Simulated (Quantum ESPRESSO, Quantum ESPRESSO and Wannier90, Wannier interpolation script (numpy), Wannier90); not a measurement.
# Strain and the Hall conductivities of Mo

How sensitive is the Hall response of Mo to the lattice?

Calculated with Quantum ESPRESSO and Wannier90; PBE, plane waves, spinors with spin–orbit coupling; Wannier interpolation.

## 1. Starting point

Symmetry: Im-3m, No. 229, cubic system. Conventional cell: a = 3.147 Å, b = 3.147 Å, c = 3.147 Å, α = 90.00°, β = 90.00°, γ = 90.00°. Nearest to Mo lie 8 Mo at 2.73 Å.

The cell is taken from the Crystallography Open Database. 

## 2. Self-consistent run, Quantum ESPRESSO

A spin Hall current needs spin–orbit coupling here, so the states are spinors from the start. The run fixes the density and the energy scale for the windows of the Wannier step.

The input, scf.in:

```
&control
  calculation = 'scf', prefix = 'w', outdir = './tmp', pseudo_dir = './pseudo'
/
&system
  ibrav = 0, nat = 1, ntyp = 1
  ecutwfc = 68
  occupations = 'smearing', smearing = 'fd', degauss = 0.003675
  nbnd = 29
  noncolin = .true., lspinorb = .true.
/
&electrons
  conv_thr = 1e-09, mixing_beta = 0.4, mixing_mode = 'plain', electron_maxstep = 100
/
CELL_PARAMETERS angstrom
 -1.57341500 1.57341500 1.57341500
 1.57341500 -1.57341500 1.57341500
 1.57341500 1.57341500 -1.57341500
ATOMIC_SPECIES
 Mo 1.0 Mo.upf
ATOMIC_POSITIONS crystal
 Mo 0.00000000 0.00000000 0.00000000
K_POINTS automatic
 9 9 9 0 0 0
```

The run is started by

```console
$ OMP_NUM_THREADS=1 mpirun -n 4 pw.x -nk 4 -in scf.in > scf.out
```

The log of the run:

```text
[excerpt: banner, timings and solver notes left out]
Program PWSCF v.7.5 starts
     bravais-lattice index     =            0
     lattice parameter (alat)  =       5.1499  a.u.
     unit-cell volume          =     105.1445 (a.u.)^3
     number of atoms/cell      =            1
     number of atomic types    =            1
     number of electrons       =        14.00
     number of Kohn-Sham states=           29
[...]
Called by electrons:
     Called by c_bands:
     Called by *egterg:
     Called by h_psi:
                                        0.00s GPU  (     295 calls)
     General routines
     Parallel routines
=------------------------------------------------------------------------------=
   JOB DONE.
=------------------------------------------------------------------------------=
=------------------------------------------------------------------------------=
   JOB DONE.
=------------------------------------------------------------------------------=
[key lines of the parts left out:]
!    total energy              =    -140.54741425 Ry
the Fermi energy is    21.4331 ev
convergence has been achieved in   8 iterations
```

It took 6.7 s on 4 MPI ranks of Arm Neoverse V2, shared host; 26 s of CPU time.

This step gave:

```yaml
fermi_energy: 21.43 eV
```

The run, held to time reversal, converged; its Fermi energy lies at 21.43 eV on this program's zero.

## 3. Non-self-consistent run

This interface needs every point of a uniform mesh, without symmetry, and many empty states for the outer window.

The input, nscf.in:

```
&control
  calculation = 'nscf', prefix = 'w', outdir = './tmp', pseudo_dir = './pseudo', verbosity = 'low'
/
&system
  ibrav = 0, nat = 1, ntyp = 1
  ecutwfc = 68
  occupations = 'smearing', smearing = 'fd', degauss = 0.003675
  nbnd = 46
  noncolin = .true., lspinorb = .true.
  nosym = .true., noinv = .true.
/
&electrons
  conv_thr = 1e-09, mixing_beta = 0.4, mixing_mode = 'plain', electron_maxstep = 100, diago_full_acc = .true.
/
CELL_PARAMETERS angstrom
 -1.57341500 1.57341500 1.57341500
 1.57341500 -1.57341500 1.57341500
 1.57341500 1.57341500 -1.57341500
ATOMIC_SPECIES
 Mo 1.0 Mo.upf
ATOMIC_POSITIONS crystal
 Mo 0.00000000 0.00000000 0.00000000
K_POINTS crystal
216
 0.0000000000 0.0000000000 0.0000000000 0.00462963
 0.0000000000 0.0000000000 0.1666666667 0.00462963
 0.0000000000 0.0000000000 0.3333333333 0.00462963
 ... (the rest of the uniform mesh)
```

The run is started by

```console
$ OMP_NUM_THREADS=1 mpirun -n 4 pw.x -nk 4 -in nscf.in > nscf.out
```

The log of the run:

```text
[excerpt: banner, timings and solver notes left out]
[banner, memory and clock lines left out]
     bravais-lattice index     =            0
     lattice parameter (alat)  =       5.1499  a.u.
     unit-cell volume          =     105.1445 (a.u.)^3
     number of atoms/cell      =            1
     number of atomic types    =            1
     number of electrons       =        14.00
     number of Kohn-Sham states=           46
     kinetic-energy cutoff     =      68.0000  Ry
     charge density cutoff     =     272.0000  Ry
[...]
Dense  grid:     7935 G-vectors     FFT dimensions: (  27,  27,  27)
     The potential is recalculated from file :
     ./tmp/w.save/charge-density
     Starting wfcs are   20 randomized atomic wfcs +   26 random wfcs
     Band Structure Calculation
     End of band structure calculation
     Number of k-points >= 100: set verbosity='high' to print the bands.
     the Fermi energy is    21.4245 ev
     (compare with:    21.4331 eV, computed in scf)
     XML data file, pseudopotentials, collected wavefunctions
                                        0.00s GPU  (    1898 calls)
                                        0.00s GPU  (    1898 calls)
```

It took 55 s on 4 MPI ranks; 3.7 min of CPU time.

## 4. The interface to Wannier90

Overlaps between neighbouring points give spreads and the position operator; the spin matrices serve the spin current.

The input, pw2wan.in:

```
&inputpp
  outdir = './tmp', prefix = 'w', seedname = 'w'
  write_mmn = .true., write_amn = .true., write_spn = .true., spn_formatted = .true.
/
```

The run is started by

```console
$ OMP_NUM_THREADS=1 mpirun -n 4 pw2wannier90.x -in pw2wan.in > pw2wannier90.out
```

The log of the run:

```text
[excerpt: banner, timings and solver notes left out]
[banner, memory and clock lines left out]
     Reading nscf_save data
     ./tmp/w.save/
     IMPORTANT: XC functional enforced from input :
     Exchange-correlation= PBE
                           (   1   4   3   4   0   0   0)
     Any further DFT definition will be discarded
     Please, verify this is what you really want
     Reading collected, re-writing distributed wavefunctions
      Spin CASE ( non-collinear )
  Wannier mode is: standalone
  -----------------
  *** Reading nnkp
  -----------------
[...]
0.000000    0.000000    0.000000  1  1  1    1.000000
[... cut ...]
  *** Compute  A projections
  Number of local k points =      216
  AMN calculated
  ---------------
  *** Compute  M
  ---------------
  Number of local k points =      216
  MMN calculated
  ------------------
  *** Compute  Spin
  ------------------
  Number of local k points =      216
  SPIN calculated
  *** Orbital terms are not computed
  *** SHC terms are not computed
  ----------------
  *** Write bands
  ----------------
  *** Plot info is not printed
  *** Parity info is not printed
  ------------
  *** Stop pp
  ------------
     Internal routines:
     Internal routines:
```

The job ended after 20 s (4 MPI ranks).

## 5. Wannier90

Wannier90 first disentangles the subspace, then fixes the gauge.

The input, w.win:

```
num_wann = 18
num_bands = 38
exclude_bands = 1-8
dis_win_max = 62.33
dis_froz_max = 24.43
dis_num_iter = 200
dis_conv_tol = 1e-7
dis_mix_ratio = 0.8
num_iter = 200
conv_tol = 1e-6
conv_window = 4
num_print_cycles = 50
guiding_centres = true
spinors = true
spn_formatted = true
write_u_matrices = true
begin projections
f=0.000000,0.000000,0.000000:s;p;d
end projections
begin unit_cell_cart
ang
 -1.57341500 1.57341500 1.57341500
 1.57341500 -1.57341500 1.57341500
 1.57341500 1.57341500 -1.57341500
end unit_cell_cart
begin atoms_frac
Mo 0.00000000 0.00000000 0.00000000
end atoms_frac
mp_grid = 6 6 6
begin kpoints
 0.0000000000 0.0000000000 0.0000000000
 0.0000000000 0.0000000000 0.1666666667
 0.0000000000 0.0000000000 0.3333333333
 ... (the rest of the uniform mesh)
end kpoints
```

The run is started by

```console
$ OMP_NUM_THREADS=1 mpirun -n 4 wannier90.x w > wannier90.out
```

The log of the run:

```text
[excerpt: banners, tables of k-points and intermediate centres left out]
                                    SYSTEM
                                    ------
                              Lattice Vectors (Ang)
                    a_1    -1.573415   1.573415   1.573415
                    a_2     1.573415  -1.573415   1.573415
                    a_3     1.573415   1.573415  -1.573415
                   Unit Cell Volume:      15.58080  (Ang^3)
                        Reciprocal-Space Vectors (Ang^-1)
                    b_1     0.000000   1.996671   1.996671
[...]
 All done: wannier90 exiting
```

This step gave:

* gauge-invariant spread: 16.47 Å²
* diagonal spread: 0.008182 Å²
* off-diagonal spread: 3.092 Å²
* total spread: 19.57 Å²

Interpolated by postw90 (geninterp) along a path through the zone, the model misses the run's bands near the Fermi energy by 13 meV r.m.s. (48 meV at most).

## 6. Berry-phase sums

Now the model is summed over the zone. Several meshes show the convergence; the finer ones use the symmetry of the state to skip equivalent points.

A script takes Wannier90's subspace and gauge as they are, with no iterations of its own, and reads the exact spin matrices. Pairs of states closer than 0.02 eV are damped in the spin and orbital sums (the key broadening serves the optics alone). Meshes are rounded to multiples of the Wannier mesh, and the results are averaged over the point group, which imposes its zeros and equalities. The key l_leaves_out drops the listed p shells from the orbital operator. 

The input, berry.in:

```
seed = w
model = wannier90
reduce_mesh = true
fermi_energy = 21.43306
temperature = 300
threads = 4
electrons = 6
meshes = 42 42 42  96 96 96  144 144 144
outer_window = 14.02 62.33
frozen_window = 14.02 24.43
l_leaves_out = 2  # p shells of the metals
broadening = 0.05
```

The run is started by

```console
$ python berry.py berry.in
```

The log of the run:

```text
Wannier interpolation of Berry-phase quantities

 bands 38, functions 18, k-points 216 (6 6 6), neighbours 12
 states in the outer window: 30 to 36; frozen: 4 to 12
 subspace: Omega_I = 16.4686 A^2 [...]; least singular value of the projections 5.23e-02; [...]; share on the trial orbitals 0.9799
 total spread 19.5693 A^2
   n      centre (A)                     spread (A^2)
   1    0.8125    0.0001    0.0001     1.1777
   2    0.0002    0.0002   -0.8125     1.1777
   3   -0.0001    0.0000    0.8125     1.1776
   4   -0.8125   -0.0004   -0.0002     1.1777
   5   -0.8125   -0.0001   -0.0001     1.1777
   6    0.8125    0.0003    0.0002     1.1777
[...]
sums are averaged over 96 operations of the point group (48 with time reversal)
 Fermi level of the model for 6 electrons at 300 K: 21.4781 eV (+45 meV from the typed one)
 model ready after 4 s

 anomalous Hall conductivity at the Fermi level (S/cm)
   mesh            T = 0: yz          zx          xy    |  T: yz          zx          xy       seconds   points summed
   42   42   42          0.0         0.0         0.0  |         0.0         0.0         0.0       9.5     74088
   96   96   96          0.0         0.0         0.0  |         0.0         0.0         0.0       4.1     31320
  144  144  144          0.0         0.0         0.0  |         0.0         0.0         0.0      11.4     89208
 mesh 42 42 42: spin Hall z:xy x:yz y:zx    -265.8    -265.8    -265.8; orbital    4566.7    4566.7    4566.7; Nernst   0.000   0.000   0.000
 mesh 96 96 96: spin Hall z:xy x:yz y:zx    -267.4    -267.4    -267.4; orbital    4568.5    4568.5    4568.5; Nernst   0.000   0.000   0.000
 mesh 144 144 144: spin Hall z:xy x:yz y:zx    -267.9    -267.9    -267.9; orbital    4567.3    4567.3    4567.3; Nernst   0.000   0.000   0.000
 largest part removed by the averaging on the shifted mesh 42 42 42 (noise of model and mesh): ahc 0, shc 4, ohc 53

 at the Fermi level, T = 300 K: states below 6.001, density of states 0.580 /eV a cell
[...]
plasma energies xx yy zz (eV):    8.383    8.383    8.383
[...]
spin Hall conductivity ((hbar/e) S/cm); rows current, columns field
   x         0.0        0.0        0.0
             0.0        0.0     -267.9
             0.0      267.9        0.0
   y         0.0        0.0      267.9
             0.0        0.0        0.0
          -267.9        0.0        0.0
   z         0.0     -267.9        0.0
           267.9        0.0        0.0
             0.0        0.0        0.0
 orbital (atom-centred) Hall conductivity ((hbar/e) S/cm); rows current, columns field
   x         0.0        0.0        0.0
             0.0        0.0     4567.3
             0.0    -4567.3        0.0
   y         0.0        0.0    -4567.3
             0.0        0.0        0.0
          4567.3        0.0        0.0
   z         0.0     4567.3        0.0
         -4567.3        0.0        0.0
             0.0        0.0        0.0
[...]
done after 29 s
```

The job ended after 29 s (4 threads; peak memory 0.33 GiB; 1.8 min of CPU time).

Counting electrons on the dense mesh moves the Fermi energy by +45 meV from the typed one; the mesh and smearing of the self-consistent run and the miss of the model all enter. All sums of the script use the moved value.

The model follows the run's bands within 1.5 eV of the Fermi energy to 13 meV r.m.s. and 48 meV at worst, inside the 50 and 400 meV that were set as limits.

On the meshes from coarse to fine the spin Hall component z:xy at 300 K reads -266, -267 and -268 (hbar/e) S/cm. The last step changes it by under 1 %, so at the Fermi energy the sum has settled for this model.

T = 300 K, mesh [144, 144, 144]. Spin Hall conductivity, z:xy = x:yz = y:zx against shift of the Fermi energy, zero at the neutral filling:

| shift of the Fermi energy (eV) | spin Hall conductivity, z:xy = x:yz = y:zx ((hbar/e) S/cm) |
| --- | --- |
| -1.50 | -276 |
| -1.40 | -333 |
| -1.35 | -318 |
| -1.25 | -337 |
| -1.20 | -365 |
| -1.10 | -410 |
| -1.00 | -403 |
| -0.95 | -393 |
| -0.85 | -375 |
| -0.75 | -359 |
| -0.70 | -353 |
| -0.60 | -340 |
| -0.55 | -332 |
| -0.45 | -313 |
| -0.35 | -298 |
| -0.30 | -292 |
| -0.20 | -283 |
| -0.10 | -275 |
| -0.05 | -271 |
| 0.00 | -268 |
| 0.05 | -265 |
| 0.10 | -262 |
| 0.20 | -254 |
| 0.30 | -243 |
| 0.35 | -238 |
| 0.45 | -230 |
| 0.55 | -224 |
| 0.60 | -221 |
| 0.70 | -216 |
| 0.75 | -214 |
| 0.85 | -210 |
| 0.95 | -205 |
| 1.00 | -203 |
| 1.10 | -189 |
| 1.20 | -176 |
| 1.25 | -161 |
| 1.35 | -30 |
| 1.40 | 78.4 |
| 1.50 | 165 |

## 7. The state with spin–orbit coupling, Quantum ESPRESSO

The cell is changed (axial strain -0.040, counted from the unstrained cell), and the chain is run anew.

The cell differs from the one that the last finished run ended in (α 109.5 → 107.9°, β 109.5 → 107.9°, γ 109.5 → 112.7°; other edges change by under 0.2 %).

Edit scf.in of step 2 so:

```diff
@@ -14,5 +14,5 @@
 CELL_PARAMETERS angstrom
- -1.57341500 1.57341500 1.57341500
- 1.57341500 -1.57341500 1.57341500
- 1.57341500 1.57341500 -1.57341500
+ -1.60585996 1.60585996 1.51047840
+ 1.60585996 -1.60585996 1.51047840
+ 1.60585996 1.60585996 -1.51047840
 ATOMIC_SPECIES
```

The run is started by

```console
$ OMP_NUM_THREADS=1 mpirun -n 4 pw.x -nk 4 -in scf.in > scf.out
```

The log of the run:

```text
[excerpt: banner, timings and solver notes left out]
[banner, memory and clock lines left out]
     bravais-lattice index     =            0
     lattice parameter (alat)  =       5.1542  a.u.
     unit-cell volume          =     105.1445 (a.u.)^3
     number of atoms/cell      =            1
     number of atomic types    =            1
     number of electrons       =        14.00
     number of Kohn-Sham states=           29
[...]
The total energy is F=E-TS. E is the sum of the following terms:
     one-electron contribution =     -17.65842070 Ry
     hartree contribution      =      17.68894288 Ry
     xc contribution           =     -20.63739249 Ry
     ewald contribution        =    -119.93719227 Ry
     convergence has been achieved in   8 iterations
     XML data file, charge density, pseudopotentials, collected wavefunctions
                                        0.00s GPU  (     605 calls)
                                        0.00s GPU  (     605 calls)
[key lines of the parts left out:]
!    total energy              =    -140.54443997 Ry
the Fermi energy is    21.4537 ev
```

Run time: 13 s. Hardware: 4 MPI ranks.

Read from the output:

| Item | Value |
| --- | --- |
| Fermi energy | 21.45 eV |

The run, held to time reversal, converged; its Fermi energy lies at 21.45 eV on this program's zero.

## 8. Subspace and localisation

Wannier90 is run for this member, with up to 200 localisation steps.

Edit w.win of step 5 so:

```diff
@@ -3,4 +3,4 @@
 exclude_bands = 1-8
-dis_win_max = 62.33
-dis_froz_max = 24.43
+dis_win_max = 62.26
+dis_froz_max = 24.45
 dis_num_iter = 200
@@ -21,5 +21,5 @@
 ang
- -1.57341500 1.57341500 1.57341500
- 1.57341500 -1.57341500 1.57341500
- 1.57341500 1.57341500 -1.57341500
+ -1.60585996 1.60585996 1.51047840
+ 1.60585996 -1.60585996 1.51047840
+ 1.60585996 1.60585996 -1.51047840
 end unit_cell_cart
```

The run is started by

```console
$ OMP_NUM_THREADS=1 mpirun -n 4 wannier90.x w > wannier90.out
```

The log of the run:

```text
[excerpt: banners, tables of k-points and intermediate centres left out]
                                    SYSTEM
                                    ------
                              Lattice Vectors (Ang)
                    a_1    -1.605860   1.605860   1.510478
                    a_2     1.605860  -1.605860   1.510478
                    a_3     1.605860   1.605860  -1.510478
                   Unit Cell Volume:      15.58080  (Ang^3)
                        Reciprocal-Space Vectors (Ang^-1)
                    b_1    -0.000000   1.956330   2.079866
[...]
 All done: wannier90 exiting
```

Numbers from this step:

```
gauge-invariant spread : 16.50 Å²
diagonal spread        : 0.008080 Å²
off-diagonal spread    : 3.181 Å²
total spread           : 19.69 Å²
```

Interpolated by postw90 (geninterp) along a path through the zone, the model misses the run's bands near the Fermi energy by 14 meV r.m.s. (50 meV at most).

[end of part 1 of 2]

[Logs and program files are shortened in this print: banners, set-up blocks, solver, clock and traceback lines can be left out without a mark of their own.]

[Logs are printed without paths, hosts, clocks, repeated set-up lines and the standing remarks that a program may print on its own settings, such as how far it seeks lower states.]

[Hosts, paths, dates, database ids (printed as entryN), source tags and the programs' standing remarks are cut or masked in the printed files.]

[Where a cell is said to come from a database of computed structures, the database is the Materials Project.]

[Lattice constants of own cells that a recipe calls measured were typed without a cited source.]
